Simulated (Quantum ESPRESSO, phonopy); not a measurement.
# KCl: energy less the reference against volume, fitted and tested on a withheld row

System: KCl, 1 K and 1 Cl in the cell, space group Fm-3m. From the study “Grüneisen parameters and expansion of KCl (Fm-3m)”.

Method: DFT LDA, scalar-relativistic, plane waves, GBRV ultrasoft pseudopotentials (Quantum ESPRESSO 7.5). Settings shared by all rows: cutoff 40 Ry. The printed pressures lie 0.73 GPa below −dE/dV of the same runs on average, in a series that spans 1.9 GPa: energy and stress disagree, as they do when the basis is incomplete, so the pressures are not converged, and volume, bulk modulus and expansion from the fit are rough. The supercell is 7.1 Å across at its narrowest and was not tested against a larger one: only its own wavevectors are exact, and acoustic branches between them, with the entropy at low temperature, can be off.

Computed values, one withheld:

| volume (Å³/atom) | energy less the reference (meV/atom) |
| --- | --- |
| 26.818 | 3.904 |
| 27.232 | ? |
| 27.647 | 0.000 |
| 28.062 | -0.316 |
| 28.477 | 0.146 |
| 29.029 | 2.153 |

**Question.** Choose a law, fit it, and give the withheld energy less the reference (volume = 27.232 Å³/atom).

**Law.** Energy against volume follows the Birch–Murnaghan form, which is a polynomial in the Eulerian strain: second order (which fixes B′ at 4), a parabola in t = (V/28.062)^(−2/3) − 1. In symbols, E = c0 + c1 t + c2 t², with energy less the reference in meV/atom.

**Fit.** Least squares on 5 rows gives c0 = -0.36274, c1 = -6.86654 and c2 = 4745.63.

```csv
volume (Å³/atom),t,computed,fit,computed − fit
26.818,0.03069,3.904,3.8964,0.0076
27.647,0.0099822,0.000,0.0416,-0.0416
28.062,0,-0.316,-0.3627,0.0467
28.477,-0.0097392,0.146,0.1543,-0.0083
29.029,-0.022333,2.153,2.1575,-0.0045
```

The slope vanishes at t = 7.23e-4, so the minimum lies at V = 28.062 × (1 + t)^(−3/2) = 28.03 Å³/atom. There B = V d²E/dV² = (4/9)(1 + t)² (d²E/dt²) / V = 24.1 GPa.

**Prediction.** At volume = 27.232 Å³/atom, t = 0.020217, so the law predicts 1.4382 meV/atom. The computed value is 1.279 meV/atom, 0.1592 below the prediction. The row lies between fitted rows, so this is an interpolation. The miss is 5.6 times the rms residual of the fit, 0.0285.

So the prediction fails: the law follows the fitted rows but not this one.

Measured cost of this study's runs, whether or not they are used above (LDA, KCl, cutoff 40 Ry), on shared hosts:

| program | run | atoms | k-mesh | supercell | hardware | runs | wall time |
| --- | --- | --- | --- | --- | --- | --- | --- |
| Quantum ESPRESSO's pw.x | SCF | 2 | 6×6×6 | – | 8 MPI ranks of Arm Neoverse N1 | 7 | 4.1 to 6.2 s each |
| Quantum ESPRESSO's pw.x | cell relaxation | 2 | 6×6×6 | – | 8 MPI ranks of Arm Neoverse N1 | 1 | 32 s |
| Quantum ESPRESSO's ph.x | phonons by linear response | 2 | 6×6×6 | – | 8 MPI ranks of Arm Neoverse N1 | 6 | 64 to 73 s each |
| Quantum ESPRESSO's pw.x | SCF | 16 in the unit cell | 3×3×3 | 2×2×2 | 4 MPI ranks of Arm Neoverse N1 | 7 | 5 to 6.6 min each |

Each time is that of one step. Some steps read the files of earlier runs, which need not all be listed here.

[Logs are printed without paths, hosts, clocks, repeated set-up lines and the standing remarks that a program may print on its own settings, such as how far it seeks lower states.]

[Hosts, paths, dates, database ids (printed as entryN), source tags and the programs' standing remarks are cut or masked in the printed files.]

[A step with changed settings may run another functional than the one named; its input shows which.]
